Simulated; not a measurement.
# HfS2 (P-3m1): a many-body input that goes wrong, and its mend

What is wrong with this input for HfS2 (P-3m1)?

Program: an electronic-structure code. Level of theory: G0W0 on PBE, plane waves, PAW; PAW set soft_1. Results are calculated unless marked as measured.

## 1. The starting structure

The structure is trigonal, space group P-3m1 (No. 164). Conventional cell: a = 3.635 Å, b = 3.635 Å, c = 5.850 Å, α = 90.00°, β = 90.00°, γ = 120.00°. Nearest to Hf lie 6 S at 2.55 Å. S has 3 Hf at 2.55 Å nearest. Farther neighbours and most contacts between anions are not listed.

Coordinates:

```cif
data_structure
_symmetry_space_group_name_H-M 'P 1'
_symmetry_Int_Tables_number 1
_cell_length_a 3.6350
_cell_length_b 3.6350
_cell_length_c 5.8500
_cell_angle_alpha 90.000
_cell_angle_beta 90.000
_cell_angle_gamma 120.000
_cell_volume 66.94
loop_
_atom_site_label
_atom_site_type_symbol
_atom_site_fract_x
_atom_site_fract_y
_atom_site_fract_z
_atom_site_occupancy
Hf1 Hf 0.00000 0.00000 0.00000 1
S2 S 0.66667 0.33333 0.75306 1
S3 S 0.33333 0.66667 0.24694 1
```

Geometry: measured lattice cell, ions relaxed with PBE; the structure entry is the Materials Project's. The runs that relaxed it are not among those shown. Spin-orbit coupling is left out unless a step names it.

## 2. First try

Input file input.yaml:

```yaml
crystal:
  lattice:
    - [3.635, 0.0, 0.0]
    - [-1.8175, 3.148002, 0.0]
    - [0.0, 0.0, 5.85]
  atoms:
    - { symbol: Hf, position: [0.0, 0.0, 0.0] }
    - { symbol: S, position: [0.6666666667, 0.3333333333, 0.753059903] }
    - { symbol: S, position: [0.3333333333, 0.6666666667, 0.246940097] }
kpoints:
  mp_grid: { grid: [6, 6, 2] }
hamiltonian:
  xc: pbe
  pseudopotentials: { kind: paw, paw: { folder: soft_1 } }
scf:
  occupations: { method: fixed }
gw:
  n_empty_bands: 4
  ecut_chi: 40
  qp_bands: [v2, c2]
  qp_kpoints: band_edges
  screening: { model: contour_deformation }
```

Command:

```sh
> dft run input.yaml --threads 3 --pin off --max-ram 92160MiB --backend cuda --events-out ev --progress --plain --runs-dir out --devices 1 --max-vram 13GiB
```

Numbers of over 12 decimals in the logs are rounded to 6 here.

The program printed:

```text
GPUs: using 1 of 1 available (devices: 1).
Engine: dft, x86_64-unknown-linux-gnu
Pseudopotentials: kind: paw
Pseudopotential: Hf, paw, valence charge 26, recommended cutoff 420 eV (normal), soft_1/Hf.paw
Pseudopotential: S, paw, valence charge 6, recommended cutoff 420 eV (normal), soft_1/S.paw
Functional definition: PBE
  parameter kappa = 0.804
  parameter beta = 0.066725
  exchange = pbe_x(kappa = kappa, mu = beta*pi^2/3)
  correlation = pbe_c(beta = beta)
device memory: the entry about to start is reckoned to put 0.6 GiB on a device that reports 45.5 GiB free (of which the cap on the GPU budget leaves the run 13.0 GiB)
GPU FFT provider: cuFFT
GPU libraries: cuBLAS 13.8.2, cuFFT 12.4.0, cuSOLVER 12.3.4
Crystal: 3 atoms, lattice volume = 66.941 Å³
Basis set: ecut = 420 eV, 1315 PW (Γ)
Bands: 23, of which v1, the nominal top of the filled ones, is band 19 counted from 1 (18 counted from 0)
Symmetry: 12 space group operations
Space group: P-3m1 (ITA 164), of the structure as read, at distance tolerance 4.1e-5 Å
k-points: 14 of 72
Non-local potential: Hf, projectors of the file, l = 0: 3, l = 1: 2, l = 2: 2, l = 3: 3
Non-local potential: S, projectors of the file, l = 0: 2, l = 1: 2, l = 2: 1
PAW form: soft (Blöchl's): semilocal exchange-correlation on the pseudo side does not see the compensation charge
PAW one-centre angular grid: Hf, 590 points (default); XC on 64 Gauss nodes
PAW one-centre angular grid: S, 110 points (default); XC on 64 Gauss nodes
Initial density: superposition of atomic densities (chi_scale 0.1, normalization cell, long waves kept (reshape's long-wave potential 0.07 eV rms))
Initial wavefunctions: pseudopotential atomic-orbital guess
GPU buffer pool allocated for 25000 grid points (all kernels)
GPU transforms: local potential and band sums: pruned to the plane-wave sphere, on 25×25×40
Functional: x = pbe(κ = 0.804, μ = 0.219515), c = pbe(β = 0.066725)
SCF iter   1: F=—  HF=-17532.458679 eV  |F-HF|=—  |Δ(HF+E_count)|=         —  Δρ=5.92e-2  dr2=6.72e0  ethr=3.10e-3  ⟨swp⟩=4.1  Hψ=1289  notcnv=0  defer=24
preconditioner: auto → Resta (q_TF=auto, 2.483 Å⁻¹)  ε∞=5.0  [insulator: Δε(μ)=0.495 eV  Ē_g=12.359 eV  n_scr=22 (ndim 8)  ℏωp=24.9 eV  f_vac=0.023  ε∞_Penn≈5.0]
SCF iter   2: F=—  HF=-17531.177485 eV  |F-HF|=—  |Δ(HF+E_count)|=    1.28e0  Δρ=2.39e-2  dr2=6.18e-1  ethr=3.10e-3  ⟨swp⟩=3.1  Hψ=712  notcnv=0  defer=23
SCF iter   3: F=—  HF=-17531.016280 eV  |F-HF|=—  |Δ(HF+E_count)|=   1.61e-1  Δρ=1.17e-2  dr2=1.28e-1  ethr=1.63e-3  ⟨swp⟩=2.0  Hψ=562  notcnv=0  defer=25
SCF iter   4: F=—  HF=-17530.992235 eV  |F-HF|=—  |Δ(HF+E_count)|=   2.40e-2  Δρ=5.55e-3  dr2=2.09e-2  ethr=3.37e-4  ⟨swp⟩=2.1  Hψ=620  notcnv=0  defer=25
SCF iter   5: F=—  HF=-17530.993948 eV  |F-HF|=—  |Δ(HF+E_count)|=   1.71e-3  Δρ=1.85e-3  dr2=2.46e-3  ethr=5.49e-5  ⟨swp⟩=2.0  Hψ=558  notcnv=0  defer=26
SCF iter   6: F=—  HF=-17530.995454 eV  |F-HF|=—  |Δ(HF+E_count)|=   1.51e-3  Δρ=4.37e-4  dr2=1.62e-4  ethr=6.48e-6  ⟨swp⟩=2.0  Hψ=562  notcnv=0  defer=26
SCF iter   7: F=—  HF=-17530.995747 eV  |F-HF|=—  |Δ(HF+E_count)|=   2.93e-4  Δρ=1.18e-4  dr2=1.82e-5  ethr=4.28e-7  ⟨swp⟩=2.0  Hψ=596  notcnv=0  defer=20
SCF iter   8: F=—  HF=-17530.995780 eV  |F-HF|=—  |Δ(HF+E_count)|=   3.25e-5  Δρ=2.99e-5  dr2=6.51e-7  ethr=4.78e-8  ⟨swp⟩=2.1  Hψ=533  notcnv=0  defer=12
SCF iter   9: F=-17530.995781 eV  HF=-17530.995781 eV  |F-HF|=1.44e-7  |Δ(HF+E_count)|=   1.60e-6  Δρ=8.57e-6  dr2=6.68e-8  ethr=2.63e-10  ⟨swp⟩=7.4  Hψ=1464  notcnv=0
SCF 1 converged in 9 iterations: F = -17530.995781 eV  dr2 = 6.68e-8
[...]
device memory: the entry about to start is reckoned to put 0.7 GiB on a device that reports 45.3 GiB free (of which the cap on the GPU budget leaves the run 13.0 GiB)
NSCF: frozen V_eff on 14 k-points, pencils in batches of 32, up to order 92
[...]
bands read: the sum over 23 bands ends inside a degenerate multiplet in 4 slots, whose members it reads at an even weight; the widest, k=0: bands 23 to 24 (counted from 1) at 1/2 each
  gw.qp_kpoints: band_edges: 11 of 14 stored k-points solved, in 1 pass; an edge of the gap read off the rows below is read off those points alone
    valence top: of the k-points left out ik 8 came nearest to being solved in a further pass, in band 19 (counted from 1, as in the quasiparticle table): it holds the edge there only if its correction is more favourable than any solved in that band by at least 0.636 eV; those differ by 0.249 eV
    conduction bottom: of the k-points left out ik 11 came nearest to being solved in a further pass, in band 20 (counted from 1, as in the quasiparticle table): it holds the edge there only if its correction is more favourable than any solved in that band by at least 0.872 eV; those differ by 0.150 eV
  `?` marks the rows in doubt; gw_qp.tsv's column doubts and the gw_qp event give each row's grounds
    ik  band        ε_KS         Σx   Σc(E_QP)       V_xc       Z   E_QP_lin       E_QP  E_QP is
     0    18      8.4053   -18.6711     2.7553   -16.3910  0.7554     8.8750     8.8805  root
     0    19      8.5540   -18.4994     2.8695   -16.0860  0.7429     9.0046     9.0101  root
     0    20     10.4413   -10.8139    -3.3225   -15.9376  0.7439    12.4229    12.2425  root ?
     0    21     10.4413   -10.8139    -3.3225   -15.9376  0.7439    12.4229    12.2425  root ?
     1    18      8.2602   -18.5609     2.7784   -16.2173  0.7516     8.6901     8.6950  root
     1    19      8.2602   -18.5609     2.7784   -16.2173  0.7516     8.6901     8.6950  root
     1    20     10.3945   -10.7087    -3.3044   -15.8077  0.7451    12.3639    12.1891  root ?
     1    21     10.3945   -10.7087    -3.3044   -15.8077  0.7451    12.3639    12.1891  root ?
     2    18      7.7924   -18.1737     2.7266   -15.8879  0.7415     8.2277     8.2331  root
     2    19      8.4302   -18.4661     2.9208   -16.0164  0.7395     8.8953     8.9013  root
     2    20     10.3276   -10.5165    -3.1088   -15.3845  0.7472    12.2443    12.0868  root ?
     2    21     11.1826   -11.1751    -3.5324   -16.4651  0.7253    13.1188    12.9402  root ?
     3    18      7.4655   -17.9284     3.1570   -15.0879  0.7204     7.7790     7.7820  root
     3    19      7.7159   -18.0891     2.7366   -15.7696  0.7394     8.1280     8.1330  root
     3    20     10.2762   -10.4518    -3.0800   -15.2874  0.7498    12.1843    12.0317  root ?
     3    21     11.1874   -11.2058    -3.5308   -16.4944  0.7253    13.1238    12.9453  root ?
     4    18      7.2224   -18.2909     3.0380   -15.5386  0.7259     7.5051     7.5081  root
     4    19      7.4134   -17.8587     3.0982   -15.1068  0.7187     7.7583     7.7597  root
     4    20      9.8655   -10.3364    -2.7628   -14.7902  0.7532    11.6795    11.5564  root ?
     4    21     12.0502   -11.2601    -4.1498   -17.2022  0.7033    14.0532    13.8424  root ?
     5    18      7.3659   -18.4021     3.0024   -15.7185  0.7317     7.6814     7.6846  root
     5    19      7.5512   -18.2035     3.1701   -15.3452  0.7185     7.8593     7.8630  root
     5    20      9.7603   -10.0167    -2.8435   -14.5456  0.7552    11.5640    11.4456  root ?
     5    21     12.1318   -11.4392    -4.2016   -17.4311  0.7000    14.1345    13.9220  root ?
     6    18      6.5062   -17.7660     3.5343   -14.3925  0.6742     6.6656     6.6671  root
     6    19      7.1376   -18.4676     3.1811   -15.5082  0.7239     7.3574     7.3592  root
     6    20      9.6792   -10.3754    -2.6097   -14.6479  0.7548    11.4518    11.3419  root ?
     6    21     12.4902   -11.7981    -4.5287   -18.1539  0.6907    14.5451    14.3174  root ?
[...]
9    19      7.6640   -18.2342     3.1799   -15.3818  0.7225     7.9875     7.9914  root
[...]
9    21     10.9015   -10.7049    -3.0236   -15.4250  0.7452    12.7473    12.5980  root ?
    10    18      6.3478   -18.4409     3.5170   -15.1915  0.6887     6.6131     6.6153  root
    10    19      7.0197   -18.0987     3.3005   -15.0643  0.7043     7.2824     7.2859  root
    10    20     10.6075   -10.8011    -3.0378   -15.5093  0.7404    12.4166    12.2779  root ?
    10    21     11.9619   -11.1338    -3.7981   -16.7162  0.7127    13.9460    13.7462  root ?
    13    18      6.6855   -18.6961     3.4476   -15.6038  0.6805     7.0357     7.0408  root
    13    19      6.6855   -18.6961     3.4476   -15.6038  0.6805     7.0357     7.0408  root
    13    20     11.2402   -10.4956    -3.8768   -16.1276  0.7245    13.1858    12.9954  root ?
    13    21     11.7938   -10.5065    -3.8364   -16.0877  0.7144    13.7277    13.5385  root ?
[key lines of the parts left out:]
SCF converged after 9 iterations
Free energy (F): -17530.995781 eV
Fermi energy:    8.554015 eV
```

The job ended after 9.4 s (1 × NVIDIA H100 80GB HBM3 (shared by 6 runs) with 3 threads of AMD EPYC 7R13 (Zen 3), shared host; peak memory 1 GiB; 7.1 s of CPU time).

**Diagnosis.**

The run ended normally, though the input holds a fault or crude settings.

The fault: four empty bands in G0W0. The sums over empty states are cut off almost at the gap, so screening and correlation are far from complete.

It printed a gap of 2.18 eV, which is an artefact of the settings.

## 3. A better input

G0W0 replaces the xc potential by the self-energy, built once from these orbitals. Only a window of levels is corrected, while the sums run over the empty bands that the input names. This step takes PAW set soft_1 files.

input.yaml, as its differences from that of step 2:

```diff
@@ -10,3 +10,3 @@
 kpoints:
-  mp_grid: { grid: [6, 6, 2] }
+  mp_grid: { grid: [6, 6, 4] }
 hamiltonian:
@@ -17,4 +17,4 @@
 gw:
-  n_empty_bands: 4
-  ecut_chi: 40
+  n_empty_bands: 199
+  ecut_chi: 120
   qp_bands: [v2, c2]
```

The program printed:

```text
GPUs: using 1 of 1 available (devices: 1).
[...]
GPU FFT provider: cuFFT
GPU libraries: cuBLAS 13.8.2, cuFFT 12.4.0, cuSOLVER 12.3.4
Crystal: 3 atoms, lattice volume = 66.941 Å³
Basis set: ecut = 420 eV, 1315 PW (Γ)
Bands: 23, of which v1, the nominal top of the filled ones, is band 19 counted from 1 (18 counted from 0)
[... 1 set-up line as in the run before ...]
[...]
k-points: 24 of 144
[...]
GPU buffer pool allocated for 25000 grid points (all kernels)
[...]
SCF iter   1: F=—  HF=-17532.466025 eV  |F-HF|=—  |Δ(HF+E_count)|=         —  Δρ=5.92e-2  dr2=6.70e0  ethr=3.10e-3  ⟨swp⟩=4.1  Hψ=2213  notcnv=0  defer=43
[...]
SCF iter   9: F=-17531.001209 eV  HF=-17531.001209 eV  |F-HF|=1.52e-7  |Δ(HF+E_count)|=   1.86e-6  Δρ=8.67e-6  dr2=6.64e-8  ethr=2.63e-10  ⟨swp⟩=7.5  Hψ=2521  notcnv=0
SCF 1 converged in 9 iterations: F = -17531.001209 eV  dr2 = 6.64e-8
[...]
0    18      8.4037   -18.6831     1.7552   -16.3914  0.7492     7.8620     7.8673  root
     0    19      8.5515   -18.4225     1.7995   -16.0859  0.7435     8.0087     8.0144  root
     0    20     10.4421   -10.7833    -4.6981   -15.9370  0.7537    10.9026    10.8977  root
     0    21     10.4421   -10.7833    -4.6981   -15.9370  0.7537    10.9026    10.8977  root
     1    18      8.3303   -18.6264     1.7832   -16.3022  0.7483     7.7837     7.7893  root
     1    19      8.3303   -18.6264     1.7832   -16.3022  0.7483     7.7837     7.7893  root
     1    20     10.4188   -10.7349    -4.6853   -15.8722  0.7542    10.8756    10.8709  root
     1    21     10.4188   -10.7349    -4.6853   -15.8722  0.7542    10.8756    10.8709  root
[...]
23    18      6.6836   -18.6496     2.5278   -15.6034  0.7088     6.1584     6.1653  root
    23    19      6.6836   -18.6496     2.5278   -15.6034  0.7088     6.1584     6.1653  root
    23    20     11.2409   -10.4860    -5.1872   -16.1276  0.7416    11.7009    11.6953  root
    23    21     11.7936   -10.5415    -5.1234   -16.0866  0.7307    12.2205    12.2153  root
[key lines of the parts left out:]
SCF converged after 9 iterations
Free energy (F): -17531.001209 eV
Fermi energy:    8.551468 eV
```

Wall time 22 s (1 × NVIDIA H100 80GB HBM3 (shared by 6 runs) with 3 threads); peak memory 1.3 GiB.

Numbers from this step:

```
bands summed                                 : 218
RPA ε∞ on this mesh (eigenvalues)            : 4.989, 11.45, 11.45
plane waves in the screening matrix          : 197
q-points in the mesh                         : 144
G0W0 gap on the mesh                         : 1.858 eV
k of the valence top                         : 0, 0, 0
k of the conduction bottom                   : 0, -0.5, -0.5
starting gap on the mesh                     : 0.9897 eV
Z at the valence top                         : 0.7435
Z at the conduction bottom                   : 0.7620
least direct G0W0 gap on the computed points : 2.779 eV
```

The gap on the mesh goes from 0.99 eV to 1.86 eV, a correction of +0.87 eV. Between the two edge states, bare exchange in place of the xc potential would open the gap by 6.70 eV, and correlation takes back 5.83 eV.

## 4. Outcome

- first try: converged after 9.4 s
- better run: G0W0 gap on the mesh 1.86 eV (6×6×4 mesh, 199 empty bands, screening to 120 eV, PAW set soft_1 files)

In words: The second run differs in: mesh, empty bands and screening cutoff (eV). Bands and cutoff are finite, so the gap is not at the basis limit. The miss can reach some tenths of an eV and take either sign; the mesh is an error of its own. The 6×6×4 mesh is coarse for this cell (its supercell is 22 Å along the shortest edge). The RPA ε∞ on it, from the PBE start, is 4.99 and 11.45; such meshes misread the long-range screening, most where the gap is narrow. The many-body steps are scalar-relativistic: spin-orbit coupling is not in them.

[Paths, hosts, dates, memory and timing lines, banners, echoed tables and standing remarks are left out of the program output.]

[Logs are printed without paths, hosts, clocks, repeated set-up lines and the standing remarks that a program may print on its own settings, such as how far it seeks lower states.]

[Runs of the session that timed out or met a known fault of the program may be left out.]

[Cells called generated may have been cut or substituted from an entry of the Crystallography Open Database or the Materials Project.]

[Hosts, paths, dates, database ids (printed as entryN), source tags and the programs' standing remarks are cut or masked in the printed files.]
